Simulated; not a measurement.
# Charge state 0 of Se_O in Al2O3 (R-3c), part 2 of 2

How does the lattice of Al2O3 (R-3c) respond to Se_O at charge 0, and which states lie at the filling edge? The model is a cell of 80 host atoms with 1 O taken out and 1 Se put in.

Plane-wave PAW DFT, PBEsol; relaxation and single points of a defect supercell.

So far: The structure; Relaxation, PBEsol.

### Step 3. Single point

Level of this step: plane-wave PAW DFT, PBEsol; single point of a neutral defect supercell on the structure relaxed with PBEsol; PAW set soft_1.

Defect states can disperse in a cell of this size, so the energy is taken again at a 2×2×2 shifted mesh, on the relaxed structure. This run also reports how far each state near the gap is spread.

The sampling is now a 2×2×2 shifted mesh.

Contents of q0.point/input.yaml:

```yaml
crystal:
  checkpoint: "../q0.relax.run"
  host: checkpoint
basis:
  ecutwfc: 420
  xc_grid: 2
hamiltonian:
  xc: pbesol
  pseudopotentials: { kind: paw, paw: { folder: soft_1 }, xc_functional: pbe }
kpoints:
  mp_grid: { grid: [2, 2, 2], shift: [0.5, 0.5, 0.5] }
scf:
  occupations: { method: fermi_dirac, width: 0.01 }
  max_iter: 60
output:
  forces: true
  eigenvalues: true
  charged_corrections:
    epsilon: [3.29, 3.29, 3.26]
    static_epsilon: [9.66, 9.66, 11.75]
    defect_position: [0.625, 0.277916, 0.472084]
  eigenstates: { localisation: true }
  populations: true
  band_densities: [{ bands: [v1, v1] }, { bands: [c1, c1] }]
  write_density: true
  write_potential: true
  volumetric_format: npy
checkpoint:
  read: "../q0.relax.run"
  write: "../q0.point.run"
  compress: false
  write_wavefunctions: false
  write_every: 100000
```

Run with:

```bash
$ dft run input.yaml --threads 4 --pin off --max-ram 7536MiB --backend cpu --events-out ev --progress --plain --runs-dir out
```

Numbers of over 12 decimals in the logs are rounded to 6 here.

What it wrote:

```text
[...]
crystal.checkpoint: the structure is that of <dir>, a `relax` run, at its step 6: its result, under pbesol at a charge of 0 e; 80 atoms read, 0 with a starting moment; crystal.structure_sha256 for this input is
[...]
Crystal: 80 atoms, lattice volume = 684.717 Å³
Basis set: ecut = 420 eV, 13355 PW (Γ), exchange–correlation on 144×144×144 points (8 copies of the dense FFT grid, shifted against one another)
Bands: 277, of which v1, the nominal top of the filled ones, is band 197 counted from 1 (196 counted from 0)
Symmetry: 1 space group operations
[...]
k-points: 4 of 8 (time reversal used)
[...]
SCF iter   6: F=-48688.057552 eV  HF=-48688.057552 eV  |F-HF|=3.09e-9  |Δ(HF+E_count)|=   2.76e-8  Δρ=1.20e-6  dr2=7.92e-9  ethr=2.54e-11  ⟨swp⟩=15.8  Hψ=8130  notcnv=0
SCF 1 converged in 6 iterations: F = -48688.057552 eV  dr2 = 7.92e-9
[...]
SCF converged after 6 iterations
Free energy (F): -48688.057552 eV
[...]
Internal energy: -48688.057552 eV  (E = F + TS)
E sigma→0 (E₀):  -48688.057552 eV
Fermi energy:    11.832850 eV
[...]
--- Forces (eV/Å), atoms counted from 1 ---
  atom   1  Al     0.00303098    -0.00092928     0.00214865
  atom   2  Al    -0.01373169     0.00405093    -0.01721991
  [... 13 atoms left out ...]
  atom  16  O      0.01374881     0.01680597     0.01090502
  [... 1 atom left out ...]
  atom  18  O     -0.00738784     0.00985492     0.00377188
  [... 22 atoms left out ...]
  atom  41  Al     0.00321318     0.01373837     0.01656008
  [... 3 atoms left out ...]
  atom  45  O      0.00025275    -0.00293464     0.00981409
  [... 3 atoms left out ...]
  atom  49  Se    -0.00063294     0.00344347     0.00050618
  [... 3 atoms left out ...]
  atom  53  Al     0.00783255    -0.01536905    -0.01762219
  atom  54  Al     0.00796756    -0.01428181     0.01168259
  [... 3 atoms left out ...]
  atom  58  O     -0.00555252     0.01259798    -0.00433837
  [... 21 atoms left out ...]
  atom  80  O     -0.02129597    -0.00158053    -0.00754086
  max |Σ_I F_I| component: 2.39e-6 eV/Å
--- Band table (eV) ---
[...]
[... further k-points left out ...]
--- Löwdin populations: 80 sites ---
  site symbol       q [e]
     0     Al      1.7404
     1     Al      1.8737
  [... 13 atoms left out ...]
    15      O      6.7802
  [... 1 atom left out ...]
    17      O      6.7800
  [... 22 atoms left out ...]
    40     Al      1.8737
  [... 3 atoms left out ...]
    44      O      6.7735
  [... 3 atoms left out ...]
    48     Se     16.1720
  [... 3 atoms left out ...]
    52     Al      1.8431
    53     Al      1.8430
  [... 3 atoms left out ...]
    57      O      6.7800
  [... 21 atoms left out ...]
    79      O      6.7802
  spilling = 0.007812 (of n_electrons = 394.000000)
--- Band densities, each state counted as filled ---
  window                                       electrons  max residual (eV)  cut levels
  bands: [v1, v1]                               2.000000             2.0e-9           0
  bands: [c1, c1]                               2.000000             5.2e-5           0
```

Wall time 71 s (4 threads of Arm Neoverse V1, shared host); peak memory 3.7 GiB; 4.3 min of CPU time.

Under PBEsol at a 2×2×2 shifted mesh the largest force component on this structure is 0.02 eV/Å.

States next to the filling edge at the first k-point, on the run's own zero (eigenstates.tsv). The participation number counts the atoms that a state is spread over, of 80; bands count from 0.

```
spin  band  energy (eV)  occupation  participation  largest share on  share
both   191        7.600        2.00           27.8               O16   0.09
both   192        7.651        2.00           41.3               O66   0.04
both   193        7.700        2.00           40.9               O16   0.06
both   194        8.601        2.00            7.9              Se49   0.31
both   195        9.045        2.00            6.3              Se49   0.36
both   196        9.444        2.00            4.0              Se49   0.48
both   197       14.216        0.00           78.5               O38   0.02
both   198       15.644        0.00           76.9               O38   0.02
both   199       16.189        0.00           19.0              Se49   0.12
both   200       16.376        0.00           30.2              Se49   0.10
both   201       16.526        0.00           54.9              Se49   0.05
```

Under PBEsol at the first k-point of a 2×2×2 shifted mesh, the highest filled state is spread over 4 of 80 atoms, and the lowest empty one, 4.77 eV above it, is spread over 79 of 80 atoms.

Valence electrons by atom (Löwdin), nearest atoms first, with the excess over far atoms of the same element, which can also hold differences between inequivalent host sites (the log counts sites from 0):

```
atom  distance from the centre (Å)  electrons  excess
Se49                          0.16     16.172       -
Al53                          2.13      1.843   0.100
Al54                          2.13      1.843   0.099
 Al2                          2.22      1.874   0.130
Al41                          2.22      1.874   0.130
 O80                          2.60      6.780   0.005
 O16                          2.60      6.780   0.005
 O18                          2.72      6.780   0.005
```

Smooth density of the highest filled band in the ac plane at fractional y = 0.278, through the centre, with atoms of Al and O and Se within 0.45 Å of it.

Ten even steps from '_' (-0.07 Å⁻³) to '@' (0.29 Å⁻³), each cell a mean:
```
..................................::::....................
....................................::....................
..........................................................
..........................................................
..........................................................
..............................::::........................
................................::::......................
............................::::::::......................
..........................::::::----::::..................
............................::--++**++--::................
..............::::..::::......::++%%@@**--::..::::........
......::::......::::::::....::::::==**%%++--::..::::::::..
....::::::::..........::::..::--==--__--==--::..::::......
......::....................::--++%%++==--::..............
..............................::--**@@@@**--::............
................................::--++****==--::..........
....................................::------::::::........
................................::....::::::::::..........
..........................................................
..........................................................
..........................................................
..........................................................
..........................................................
....................................::....................
```
Columns run along a (10.3 Å), rows up along c (10.3 Å). Atoms in or near the plane, at fractional coordinates: Al at (0.32, 0.32), O at (0.12, 0.47), Al at (0.33, 0.82), O at (0.36, 0.53), O at (0.13, 0.97), Al at (0.86, 0.29), O at (0.87, 0.03), Se at (0.62, 0.46), Al at (0.82, 0.83), O at (0.89, 0.53), O at (0.63, 0.97).

Smooth density of the lowest empty band in the ac plane at fractional y = 0.278, through the centre, with atoms of Al and O and Se within 0.45 Å of it.

Ten even steps from '_' (-0.26 × 1e-2 Å⁻³) to '@' (3.68 × 1e-2 Å⁻³), each cell a mean:
```
..__--@@@@::__....__..::..__......==@@**..........::..__..
......::++--..........______....__..==++..__......______..
......__....__............____....____..____..............
__..........................______........................
______........::::............______......::::::..........
________........::::..........______....::::::::::........
..______......................________..::::::............
..............................________....::..............
........................______________....................
____..........__________________________....__________....
____....__....__......__________......________......____..
__..--==::________::::..______..........________::::..____
____::%%%%::________....________....__....________....____
..__..--++--..__......____________..__......____________..
......__....__..............________........____..........
____........................______________________........
________......::::..........________________________......
..______......::::::..........______......................
....______......................__........................
::......................................::..............::
........................................::................
................______........____......::..________......
..__............__....__......__............__..::........
....==**::__....__..--::__....__..====..........----......
```
Columns run along a (10.3 Å), rows up along c (10.3 Å). Atoms in or near the plane, at fractional coordinates: Al at (0.32, 0.32), O at (0.12, 0.47), Al at (0.33, 0.82), O at (0.36, 0.53), O at (0.13, 0.97), Al at (0.86, 0.29), O at (0.87, 0.03), Se at (0.62, 0.46), Al at (0.82, 0.83), O at (0.89, 0.53), O at (0.63, 0.97).

Valence density in the ac plane at fractional y = 0.278, through the centre, with atoms of Al and O and Se within 0.45 Å of it. It is the smooth field of the valence electrons, not physical close to the nuclei.

Ten steps, logarithmic in the rise over the least value, from '_' (0 e/Å³) to '@' (36 e/Å³), each cell a mean:
```
..::==****==::....::--==--..__..--++**++--......--==--::..
__..::==++==--..__....::::..____..--++++--::..__..::::....
______..::--::..______......______..::::::....______....__
..________....______________....________....______________
......______________________..::::..____________________..
..::::..____________________..::::::..__________________..
....::::..____________________..::::....__________________
____......______________________........__________________
__________________________________....____________________
__......______..::::..________..........____....::..______
..::----..____..--==--::____..::::--::....__..::==--::..__
..--++++==::....::==++--::....::==****--::....::==++==::..
..::==****==::....--==--::......==%%@@##--......::====::..
__..::==++==--..__..::::....__..::++%%%%==::......::::::..
______..::::::..______....______....--==--::::..____....__
____________..______________________....::......__________
......____________________........______________________..
..::::::..________________....::::..____________________..
....::::..____________________..::::..____________________
____........____________________......____________________
________..________________________________________________
__......______........________........____....::::..______
..::----..____..::----::..____..----::..__..::--==--::____
..--++++==::..__::--====::....::==++++--..__..--==++--..__
```
Columns run along a (10.3 Å), rows up along c (10.3 Å). Atoms in or near the plane, at fractional coordinates: Al at (0.32, 0.32), O at (0.12, 0.47), Al at (0.33, 0.82), O at (0.36, 0.53), O at (0.13, 0.97), Al at (0.86, 0.29), O at (0.87, 0.03), Se at (0.62, 0.46), Al at (0.82, 0.83), O at (0.89, 0.53), O at (0.63, 0.97).

### Step 4. Summary of results

- charge: 0
- total moment: none, the run has no spin polarisation
- energy gained in the first finished relaxation of this state as set up: 8.07 eV, from the randomly displaced start
- largest displacement from the ideal sites: 0.36 Å
- neighbours of Se49: Al 2.15, Al 2.15, Al 2.25, Al 2.25, O 2.73, O 2.73, O 2.75, O 2.75, O 2.76, O 2.76 Å
- move of Se49 off its site: 0.16 Å
- highest filled state at the first k-point: spread over 4 of 80 atoms
- lowest empty state at the first k-point: 4.77 eV above it, spread over 79 of 80 atoms

At charge 0 the cell relaxes by 8.07 eV from its start (a figure that depends in part on that start) in its first finished relaxation; after the last one (PBEsol) atoms stand up to 0.36 Å from the ideal sites; at the first k-point the highest filled state is spread over 4 of 80 atoms and the lowest empty one lies 4.77 eV above it. place-levels (PBEsol) holds charge 0 at 0 μB, and puts (+1/0) at 1.45 eV and (0/−1) at 6.06 eV (with band filling) above the valence top, with a gap of 6.04 eV. The energy fell by 8.070 eV from the randomly displaced start; against the sites as typed, Al41 ends farthest off, by 0.36 Å, once the mean shift is taken out. Keep in mind: PBEsol makes the gap too small and tends to spread out bound carriers.

[Logs are printed without paths, hosts, clocks, repeated set-up lines and the standing remarks that a program may print on its own settings, such as how far it seeks lower states.]

[Hosts, paths, dates, database ids (printed as entryN), source tags and the programs' standing remarks are cut or masked in the printed files.]

[A defect's name tells the site on which it was built; relaxed atoms can leave that site.]

[For some hosts the program warned that the k-mesh of the response run may be too coarse for force constants and the static dielectric constant; such warnings are not shown here.]
